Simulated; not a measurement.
**Angle-resolved view of bilayer T-MgI2**

Aim: the bands that angle-resolved photoemission would see on bilayer T-MgI2, and the vacuum level.

Main program and level: unnamed code; DFT, PBEsol, plane-wave PAW, default files, scalar-relativistic, in the first sound run; inputs show where later runs differ.

Most raw output is cut from this account.

The database entry behind the starting cell has ideal inner coordinates that were not refined, so it need not match the best structure at ambient conditions.

### Step 1. The starting structure

It takes space group P-3m1 (No. 164, trigonal). Conventional cell: a = 4.140 Å, b = 4.140 Å, c = 6.880 Å, α = 90.00°, β = 90.00°, γ = 120.00°. Nearest to I lie 3 Mg at 2.94 Å. Nearest to Mg lie 6 I at 2.94 Å. Farther neighbours and most contacts between anions are not listed.

### Step 2. The crystal that the slab is cut from

The crystal itself, as given and without relaxation, is the reference for what the surface changes.

Input file input.yaml:

```yaml
crystal:
  lattice:
    - [4.14, 0.0, 0.0]
    - [-2.07, 3.5853451717, 0.0]
    - [0.0, 0.0, 6.88]
  atoms:
    - { symbol: I, position: [0.6666666667, 0.3333333333, 0.75] }
    - { symbol: I, position: [0.3333333333, 0.6666666667, 0.25] }
    - { symbol: Mg, position: [0.0, 0.0, 0.0] }
kpoints:
  mp_grid: { grid: [12, 12, 4] }
scf:
  occupations: { method: fermi_dirac, width: 0.02 }
  n_extra_bands: 12
hamiltonian:
  xc: pbesol
  pseudopotentials: { kind: paw }
output:
  forces: true
  stress: true
  efg: { contact_densities: true }
  dos:
    projected: true
    de: 0.05
    e_range: [-30, 12]
    nscf_kmesh: { grid: [12, 12, 6] }
```

On the command line:

```bash
dft run input.yaml --threads 4 --pin off --max-ram 10240MiB --backend cpu --events-out ev --progress --plain --runs-dir out
```

It took 5.5 s on 4 threads of Intel Xeon Platinum 8488C (Sapphire Rapids), shared host; peak memory 0.59 GiB; 17 s of CPU time.

Numbers from this step:

* free energy: -16779.8094 eV
* Fermi energy: 6.586 eV
* symmetry operations: 12
* pressure: -0.8144 GPa
* gap on the k-mesh: 3.436 eV
* zero of energy: valence-band maximum
* share of occupied states in no projected shell: 0.0146 of the occupied states in the window

Recipe: projected DOS times atomic cross section and asymmetry factor (linear light, 30° from the polarisation), occupied states only, Fermi edge at 77 K, a Lorentzian width of 0.05 eV growing by 0 eV per eV of binding energy, and a resolution of 0.6 eV. Curves are cut 10 eV under the photon energy, above any shell that the free atom's threshold puts out of reach, or at the lower edge of the window: 10.2 eV at 21.2 eV, 13.6 eV at 100 eV, 13.6 eV at 600 eV, 13.6 eV at 1486.7 eV and 13.6 eV at 9251.7 eV. Matrix elements of the solid and inelastic losses aren't modelled, nor non-dipole terms, which matter above 3 keV.

How the area divides among the shells (%):

```csv
shell,21.2 eV,100 eV,600 eV,1486.7 eV,9251.7 eV
I 5s,0.0,56.3,33.5,32.2,49.4
I 5p,99.7,36.7,64.8,66.8,50.2
Mg 3s,0.3,5.9,1.7,1.0,0.4
```

Cross sections used, in Mb an electron:

```csv
shell,21.2 eV,100 eV,600 eV,1486.7 eV,9251.7 eV
I 5s,-,0.046,0.0044,9.6e-4,2.8e-5
I 5p,1.9,0.024,0.0033,7.5e-4,1.2e-5
Mg 3s,0.12,0.029,0.0013,1.8e-4,1.4e-6
```

### Step 3. Relaxation

System of this step: MgI2. The cell holds 6 atoms: 4 I and 2 Mg. Its edges and angles: a = 4.140 Å, b = 4.140 Å, c = 25.320 Å, α = 90.0°, β = 90.0°, γ = 120.0°. It derives from MgI2. How the cell was made: sheets cut from a layered crystal; 2 sheets. Regions: L1, 1 atom (1 I); L2, 1 atom (1 Mg); L3, 1 atom (1 I); rest, 3 atoms (2 I and 1 Mg). Vacuum lies along c.

The cut or typed positions aren't at rest, and spectra shift with geometry, so the relaxation comes first. A dispersion term is on, which sets the spacing of the sheets.

Input file input.yaml:

```yaml
crystal:
  lattice:
    - [4.14, 0.0, 0.0]
    - [-2.07, 3.585345172, 0.0]
    - [0.0, 0.0, 25.32]
  atoms:
    - { symbol: I, position: [0.333333333, 0.666666667, 0.703791469] }
    - { symbol: Mg, position: [0.0, 0.0, 0.635860979] }
    - { symbol: I, position: [0.666666667, 0.333333333, 0.56793049] }
    - { symbol: I, position: [0.333333333, 0.666666667, 0.43206951] }
    - { symbol: Mg, position: [0.0, 0.0, 0.364139021] }
    - { symbol: I, position: [0.666666667, 0.333333333, 0.296208531] }
kpoints:
  mp_grid: { grid: [6, 6, 1] }
scf:
  occupations: { method: fermi_dirac, width: 0.02 }
  n_extra_bands: 8
hamiltonian:
  xc: pbesol
  pseudopotentials: { kind: paw }
  dispersion: d3bj
output:
  forces: true
  write_potential: true
  volumetric_format: []
relax:
  f_tol: 0.03
  max_steps: 45
```

Elapsed: 6.4 s, on 4 threads; peak memory 0.88 GiB.

Relaxation path:

```csv
step,energy less that of the first step (eV),largest force component (eV/Å)
1,0.0000,0.3268
2,-0.0448,0.1737
3,-0.0466,0.1507
4,-0.0573,0.0150
5,-0.0573,0.0154
```

Forces are held to the 12 operations that the run works with; a distortion that breaks them can't arise in this run.

The atoms that moved most (Å):

```csv
atom,dx,dy,dz,length
I1,0.000,0.000,-0.277,0.277
I6,0.000,0.000,0.277,0.277
Mg2,0.000,0.000,-0.206,0.206
Mg5,0.000,0.000,0.206,0.206
I4,0.000,0.000,0.129,0.129
I3,0.000,0.000,-0.129,0.129
```

Final coordinates:

```xyz
6
Lattice="4.1400 0.0000 0.0000 -2.0700 3.5853 0.0000 0.0000 0.0000 25.3200" Properties=species:S:1:pos:R:3
I     0.0000    2.3902   17.5431
Mg    0.0000    0.0000   15.8945
I     2.0700    1.1951   14.2509
I     0.0000    2.3902   11.0691
Mg    0.0000    0.0000    9.4255
I     2.0700    1.1951    7.7769
```

Numbers from this step:

```yaml
free_energy: -33561.0737 eV
fermi_energy: 1.481 eV
gap_on_the_k_mesh: 3.612 eV
ionisation_potential_upper_face: 6.406 eV
upper_vacuum_level_less_the_lowest_empty_level_kohn_sham_affinity: 2.793 eV
ionisation_potential_lower_face: 6.406 eV
```

The relaxation ends 9.5 meV an atom lower, with a largest force component of 0.015 eV/Å.

### Step 4. Layer-resolved bands, DOS and potential

This is the main run. States are solved along the surface zone's path and weighed by where they lie along the normal, since photoemission sees the top layers.

Input file input.yaml:

```yaml
crystal:
  lattice:
    - [4.1400000002, 0.0, 0.0]
    - [-2.0700000001, 3.5853451718, 0.0]
    - [0.0, 0.0, 25.32]
  atoms:
    - { symbol: I, position: [0.3333333333, 0.6666666667, 0.6928535988] }
    - { symbol: Mg, position: [0.0, 0.0, 0.6277440155] }
    - { symbol: I, position: [0.6666666667, 0.3333333333, 0.5628321555] }
    - { symbol: I, position: [0.3333333333, 0.6666666667, 0.4371678445] }
    - { symbol: Mg, position: [0.0, 0.0, 0.3722559845] }
    - { symbol: I, position: [0.6666666667, 0.3333333333, 0.3071464012] }
kpoints:
  mp_grid: { grid: [6, 6, 1] }
scf:
  occupations: { method: fermi_dirac, width: 0.02 }
  n_extra_bands: 12
hamiltonian:
  xc: pbesol
  pseudopotentials: { kind: paw }
output:
  forces: true
  write_potential: true
  volumetric_format: []
  efg: { contact_densities: true }
  dos:
    projected: true
    de: 0.05
    e_range: [-30, 12]
    method: { smearing: { sigma: 0.12, scheme: gaussian } }
  eigenstates:
    kpoints:
      - [0.33333333, 0.33333333, 0.0]
      - [0.31666667, 0.31666667, 0.0]
      - [0.3, 0.3, 0.0]
      - [0.28333333, 0.28333333, 0.0]
      - [0.26666667, 0.26666667, 0.0]
      - [0.25, 0.25, 0.0]
      # [... 40 more points ...]
      - [0.36666667, 0.26666667, 0.0]
      - [0.35, 0.3, 0.0]
    e_range: [-8.0, 6.0]
    unfold:
      supercell_matrix: [[1, 0, 0], [0, 1, 0], [0, 0, 1]]
      layers:
        axis: 3
        edges: [0.149169, 0.404712, 0.404812, 0.595188, 0.595288, 0.850831]
```

Run time: 8.9 s. Hardware: 4 threads; peak memory 1.1 GiB.

Numbers from this step:

```
free energy : -33559.5950 eV
```

A(k,E), total over k along the path and E. Zero: valence-band maximum.

Values in eV⁻¹, 12 rows by 16 columns, each cell a mean:
```
2.6 3.0 4.3 4.6 4.0 4.4 4.8 4.7 4.5 4.0 3.0 2.2 1.8 2.5 4.0 2.9
0.9 1.0 1.3 2.0 3.3 2.9 1.4 2.1 2.7 2.1 2.4 2.7 3.0 2.8 1.3 0.8
1.6 1.6 1.7 1.5 1.5 2.0 2.9 2.5 1.7 1.7 1.5 0.8 0.6 1.0 1.6 1.6
0.1 0.1 0.1 0.1 0.1 0.1 0.4 0.2 0.1 0.1 0.5 1.3 1.6 0.9 0.2 0.1
0.0 0.1 0.1 0.1 0.1 0.1 0.1 0.1 0.1 0.1 0.1 0.1 0.1 0.1 0.1 0.0
0.1 0.1 0.1 0.1 0.1 0.2 0.2 0.2 0.2 0.1 0.1 0.1 0.1 0.1 0.1 0.1
0.8 1.0 1.4 1.8 3.0 4.5 6.3 5.5 3.3 2.6 2.1 1.4 1.1 0.9 0.8 0.8
2.9 3.2 3.7 4.1 4.5 4.0 2.2 3.1 4.9 4.1 3.9 4.6 4.9 4.5 3.4 2.9
3.7 3.5 3.0 2.9 1.4 0.4 0.3 0.3 0.8 2.1 2.1 1.5 1.2 1.9 3.4 3.8
3.1 2.8 2.4 1.8 1.6 1.6 1.6 1.6 1.6 1.7 2.4 2.9 2.9 2.9 2.9 3.1
0.2 0.2 0.1 0.1 0.1 0.1 0.1 0.1 0.1 0.1 0.1 0.3 0.5 0.4 0.2 0.2
0.0 0.0 0.0 0.0 0.0 0.0 0.0 0.0 0.0 0.0 0.0 0.0 0.1 0.1 0.0 0.0
```
Columns: k along the path (Å⁻¹) from 0 to 2.39; rows upwards: E (eV) from -5.89 to 7.14.

A(k,E), top over k along the path and E. Zero: valence-band maximum.

Values in eV⁻¹, 12 rows by 16 columns, each cell a mean:
```
0.93 1.00 1.42 1.47 1.22 1.40 1.54 1.50 1.43 1.32 1.03 0.76 0.61 0.86 1.39 1.03
0.31 0.37 0.47 0.72 1.12 0.93 0.44 0.67 0.90 0.69 0.79 0.90 1.01 0.93 0.40 0.28
0.56 0.57 0.58 0.53 0.50 0.66 0.92 0.80 0.58 0.58 0.52 0.26 0.17 0.35 0.58 0.56
0.05 0.04 0.03 0.03 0.03 0.05 0.12 0.07 0.03 0.04 0.16 0.46 0.56 0.33 0.06 0.05
0.02 0.02 0.02 0.02 0.02 0.03 0.03 0.03 0.02 0.02 0.02 0.03 0.03 0.02 0.02 0.02
0.02 0.02 0.03 0.03 0.04 0.05 0.06 0.06 0.05 0.04 0.03 0.03 0.03 0.03 0.02 0.02
0.23 0.27 0.39 0.49 0.84 1.31 1.85 1.60 0.94 0.75 0.60 0.39 0.30 0.24 0.22 0.22
0.91 1.02 1.14 1.24 1.38 1.18 0.63 0.89 1.45 1.24 1.20 1.42 1.52 1.43 1.07 0.91
1.17 1.06 0.96 0.90 0.42 0.13 0.11 0.12 0.24 0.64 0.67 0.45 0.37 0.55 1.01 1.18
0.88 0.82 0.70 0.56 0.52 0.52 0.53 0.53 0.52 0.54 0.71 0.88 0.88 0.90 0.86 0.87
0.05 0.05 0.04 0.03 0.03 0.03 0.03 0.03 0.03 0.03 0.04 0.08 0.15 0.12 0.07 0.05
0.01 0.01 0.01 0.01 0.01 0.01 0.01 0.01 0.01 0.01 0.01 0.01 0.02 0.02 0.01 0.01
```
Columns: k along the path (Å⁻¹) from 0 to 2.39; rows upwards: E (eV) from -5.89 to 7.14.

A(k,E), middle over k along the path and E. Zero: valence-band maximum.

Values in eV⁻¹, 12 rows by 16 columns, each cell a mean:
```
0.73 1.00 1.39 1.49 1.04 0.98 0.99 0.99 1.03 0.92 0.78 0.69 0.60 0.82 1.21 0.86
0.26 0.30 0.39 0.50 0.91 0.78 0.22 0.49 0.79 0.64 0.78 0.90 1.01 0.98 0.47 0.24
0.45 0.48 0.50 0.48 0.48 0.65 1.01 0.84 0.55 0.54 0.47 0.29 0.25 0.32 0.48 0.45
0.05 0.04 0.03 0.03 0.03 0.05 0.14 0.08 0.03 0.04 0.15 0.40 0.47 0.28 0.05 0.05
0.02 0.02 0.02 0.02 0.02 0.03 0.04 0.03 0.03 0.02 0.03 0.03 0.03 0.03 0.02 0.02
0.03 0.03 0.03 0.04 0.05 0.07 0.09 0.08 0.06 0.05 0.04 0.04 0.04 0.03 0.03 0.03
0.34 0.41 0.59 0.79 1.29 1.92 2.64 2.28 1.39 1.11 0.93 0.62 0.49 0.37 0.33 0.34
1.04 1.18 1.44 1.66 1.74 1.65 0.96 1.32 1.95 1.63 1.54 1.76 1.87 1.69 1.28 1.05
1.38 1.35 1.08 1.08 0.61 0.13 0.10 0.11 0.33 0.82 0.72 0.56 0.50 0.82 1.34 1.41
1.36 1.19 1.04 0.67 0.56 0.50 0.49 0.50 0.53 0.62 0.98 1.15 1.11 1.15 1.15 1.33
0.07 0.06 0.05 0.04 0.03 0.04 0.04 0.04 0.03 0.03 0.05 0.12 0.22 0.17 0.10 0.07
0.02 0.02 0.02 0.01 0.01 0.01 0.01 0.01 0.01 0.01 0.01 0.02 0.02 0.02 0.02 0.02
```
Columns: k along the path (Å⁻¹) from 0 to 2.39; rows upwards: E (eV) from -5.89 to 7.14.

Peaks of A(k,E) at the labelled points: for each region the eleven nearest the zero at most, each over 6 % of that point's highest, and the highest may be left out; weight and spread sum the levels within three half widths or 0.3 eV, so near peaks share levels. Peaks of the spectral function, the first 40 of 97 rows:

```csv
point,weight on,E (eV),A (1/eV),weight near the peak,rms spread of levels (eV)
K,total,-3.34,4.383,2,0.085
K,total,-3.2,4.586,2,0.085
K,total,-2.78,7.217,2,0
K,total,-2.44,7.442,3,0.131
K,total,-2.16,4.58,4,0.228
K,total,-1.9,3.989,2,0.136
K,total,-1.06,6.719,2,0
K,total,-0.52,6.642,2,0
K,total,4.12,3.273,1,0
K,total,4.8,3.307,1,0
K,total,6.12,6.438,2,0
K,top,-3.34,1.236,0.603,0.084
K,top,-3.2,1.454,0.603,0.084
K,top,-2.78,1.821,0.478,0
K,top,-2.44,2.651,1.052,0.127
K,top,-2.16,1.441,1.308,0.218
K,top,-1.9,1.077,0.568,0.136
K,top,-1.06,2.309,0.694,0
K,top,-0.52,1.862,0.556,0
K,top,4.12,1.087,0.331,0
K,top,4.8,1.263,0.384,0
K,top,6.12,2.233,0.694,0
K,middle,-3.34,1.908,0.792,0.083
K,middle,-3.2,1.675,0.792,0.083
K,middle,-2.8,3.574,1.042,0
K,middle,-2.44,2.138,0.894,0.137
K,middle,-2.16,1.696,1.383,0.235
K,middle,-1.88,1.834,0.863,0.135
K,middle,-1.06,2.097,0.611,0
K,middle,-0.52,2.915,0.887,0
K,middle,4.12,1.098,0.338,0
K,middle,4.8,0.779,0.232,0
K,middle,6.12,1.965,0.611,0
Γ,total,-3.46,3.292,1,0
Γ,total,-2.82,3.295,1,0
Γ,total,-1.08,3.598,1,0
Γ,total,-0.32,11.52,7,0.143
Γ,total,-0.08,14.86,7,0.12
Γ,total,3.92,3.41,1,0
Γ,total,4.48,4.006,2,0.132
```

The DOS has structure finer than the step of the table below, so its rows give means over 1 eV, whole bins alone (the curve runs from -13.9 to 6.88 eV). Peaks (eV: height): total -11.2: 16.2, -3.0: 7.36, -0.5: 13.7, 6.1: 9.85; I 5p -2.9: 6.24, -1.9: 6.70, -0.5: 13.5; I 5s -11.2: 16.0; Mg 3s -11.6: 0.412, -3.4: 1.62, 4.3: 2.27, 4.8: 2.47; Mg 3p* 6.1: 9.52.

* holds the states left over by the projection beside any projected weight of its own. The DOS by E, zero at the valence-band maximum; means over each step; values in states/eV/cell:

```csv
E (eV),total,I 5p,I 5s,Mg 3s,Mg 3p*
-13,0,0,0,0,0
-12,2.08,0.0242,1.83,0.226,0.00166
-11,5.92,0.0374,5.79,0.0738,0.00985
-10,0,0,0,0,0
-9,0,0,0,0,0
-8,0,0,0,0,0
-7,0,0,0,0,0
-6,0,0,0,0,0
-5,0,0,0,0,0
-4,0.706,0.530,0.0109,0.160,0.00426
-3,5.70,4.75,0.154,0.709,0.0814
-2,4.70,4.48,0.0206,0.0613,0.135
-1,8.83,8.58,0.0202,0.0374,0.186
0,4.07,4.02,0.00387,0.00352,0.0487
1,0,0,0,0,0
2,0,0,0,0,0
3,0.0367,0.00756,4.6e-4,0.0212,0.00751
4,2.38,0.535,0.0412,1.21,0.591
5,2.78,0.399,0.0753,0.814,1.49
6,6.44,0.172,0.0176,0.197,6.05
```

This run's widths, added to any smearing of the DOS itself: Gaussian 0.45 eV, Lorentzian 0.1 eV plus 0.08 an eV of depth. Table of intensity by binding energy, zero at the valence-band maximum; values in % of the maximum within 13 eV:

```csv
binding energy (eV),21.2 eV,100 eV,150 eV,1486.7 eV,8047.8 eV
-1.0,1.70,0.992,1.33,1.83,1.80
-0.5,4.78,2.31,3.28,4.92,4.69
0.0,40.3,17.1,25.3,40.5,37.8
0.5,96.7,41.1,60.9,96.8,90.1
1.0,84.7,37.8,54.9,84.4,78.5
1.5,61.1,28.0,40.2,61.3,57.2
2.0,48.2,23.0,32.5,48.7,45.5
2.5,38.8,21.0,28.4,40.2,38.0
3.0,44.7,31.0,38.7,48.0,45.8
3.5,28.8,23.9,28.2,31.7,30.0
4.0,8.01,6.92,8.12,9.00,8.68
4.5,2.57,2.53,2.95,3.13,3.25
5.0,1.37,1.72,1.95,1.90,2.15
5.5,0.885,1.51,1.66,1.46,1.80
6.0,0.630,1.51,1.62,1.29,1.73
6.5,0.475,1.65,1.73,1.27,1.81
7.0,0.372,1.91,1.97,1.34,2.04
7.5,0.301,2.32,2.38,1.53,2.43
8.0,0.248,2.98,3.02,1.87,3.06
8.5,0.209,4.03,4.06,2.44,4.10
9.0,0.178,5.84,5.87,3.45,5.89
9.5,0.154,9.31,9.33,5.41,9.35
10.0,0.135,17.1,17.1,9.84,17.1
10.5,-,38.5,38.5,22.0,38.5
11.0,-,84.2,84.2,48.0,84.2
11.5,-,94.0,94.0,53.7,93.9
12.0,-,53.7,53.7,30.7,53.5
12.5,-,24.5,24.5,14.0,24.3
13.0,-,12.2,12.2,6.98,12.1
13.5,-,7.11,7.12,4.10,7.10
```

Maxima picked by a test of local sharpness, so broad peaks and shoulders can be missing; peaks within 0.45 eV of a curve's cut are left out. Valence peaks, by row:

```csv
photon energy (eV),binding energy (eV),height (% of the maximum within 13 eV),main shell,its share (%)
21.2,2.945,45.01,I 5p,99.18
21.2,0.5952,100,I 5p,99.97
100,11.3,100,I 5s,97.99
100,3.095,31.74,I 5p,54.42
100,0.6452,42.96,I 5p,94.38
150,11.3,100,I 5s,98.21
150,3.045,38.99,I 5p,68.68
150,0.6452,63.31,I 5p,96.87
1487,11.3,57.09,I 5s,98.72
1487,2.945,48.2,I 5p,92.45
1487,0.5952,100,I 5p,99.51
8048,11.3,100,I 5s,99.46
8048,2.945,45.98,I 5p,90
8048,0.5952,93.05,I 5p,99.24
```

The planar mean, electrostatic potential oscillates, so the rows of the table below give means over windows of 1 Å about each position, cut where the curve ends. Its maxima inside the range that stand out by 2 % of the span (Å: eV): 8.7: -0.851, 10.1: -0.918, 12.7: 5.49, 15.2: -0.918, 16.6: -0.851. Its minima: 8.3: -1.54, 9.4: -4.59, 10.6: -1.59, 14.8: -1.59, 15.9: -4.59, 17.0: -1.54.

From the valence-band maximum. The planar mean, electrostatic potential by z; means over each step:

z (Å), planar mean, electrostatic potential (eV) and a bar from the least value:
```
        0       6.41 ##############################
        1       6.41 ##############################
        2       6.41 ##############################
        3       6.41 ##############################
        4       6.40 ##############################
        5       6.39 ##############################
        6       6.01 #############################
        7       1.95 ################
        8      -0.73 ########
        9      -2.43 ##
       10      -2.04 ####
       11      -0.58 ########
       12       2.70 ##################
       13       4.33 ########################
       14      -0.06 ##########
       15      -1.34 ######
       16      -3.20 
       17      -1.05 #######
       18       0.55 ############
       19       5.36 ###########################
       20       6.35 ##############################
       21       6.40 ##############################
       22       6.41 ##############################
       23       6.41 ##############################
       24       6.41 ##############################
       25       6.41 ##############################
```

Shapes are the site's partial DOS without matrix elements, which overweights lines from ligand s bands. Table of intensity, Mg L2,3 by emission energy less the core level's binding energy, zero at the valence-band maximum; read off at these points:

emission energy less the core level's binding energy (eV), intensity, Mg L2,3 (% of the unpolarised maximum) and a bar:
```
   -13.50        2.4 #
   -13.00        4.7 #
   -12.50       10.5 ###
   -12.00       19.0 ######
   -11.72       21.4 ######
   -11.50       20.5 ######
   -11.00       12.9 ####
   -10.50        5.9 ##
   -10.00        2.9 #
    -9.50        1.7 
    -9.00        1.2 
    -8.50        0.9 
    -8.00        0.8 
    -7.50        0.7 
    -7.00        0.8 
    -6.50        0.8 
    -6.00        1.1 
    -5.50        1.5 
    -5.00        2.6 #
    -4.50        7.4 ##
    -4.00       33.8 ##########
    -3.50       89.6 ###########################
    -3.32       99.5 ##############################
    -3.00       85.2 ##########################
    -2.50       34.0 ##########
    -2.00       14.5 ####
    -1.50        9.5 ###
    -1.00        7.2 ##
    -0.50        4.3 #
     0.00        1.5 
     0.50        0.6 
     1.00        0.4
```

Sums over each group's atoms; left-over states aren't shared out by site. Site centres, by row:

```csv
group,element,shell,occupied states,centre of occupied part (eV),centre up to the window's top (eV)
layer 1,I,5s,1.959,-11.11,-10.84
layer 1,I,5p,5.608,-1.51,-1.188
layer 2,Mg,3s,0.6359,-5.119,1.108
layer 3,I,5s,1.959,-11.14,-10.86
layer 3,I,5p,5.605,-1.586,-1.276
other layers,I,5s,3.918,-11.13,-10.85
other layers,I,5p,11.21,-1.548,-1.232
other layers,Mg,3s,0.6359,-5.119,1.108
```

[end of part 1 of 2]

[Logs are printed without paths, hosts, clocks, repeated set-up lines and the standing remarks that a program may print on its own settings, such as how far it seeks lower states.]

[Hosts, paths, dates, database ids (printed as entryN), source tags and the programs' standing remarks are cut or masked in the printed files.]

[Maps of the electrostatic potential energy from the program leave out the sawtooth potential of an applied field or a dipole correction, so their vacuum need not be flat; work functions include it.]
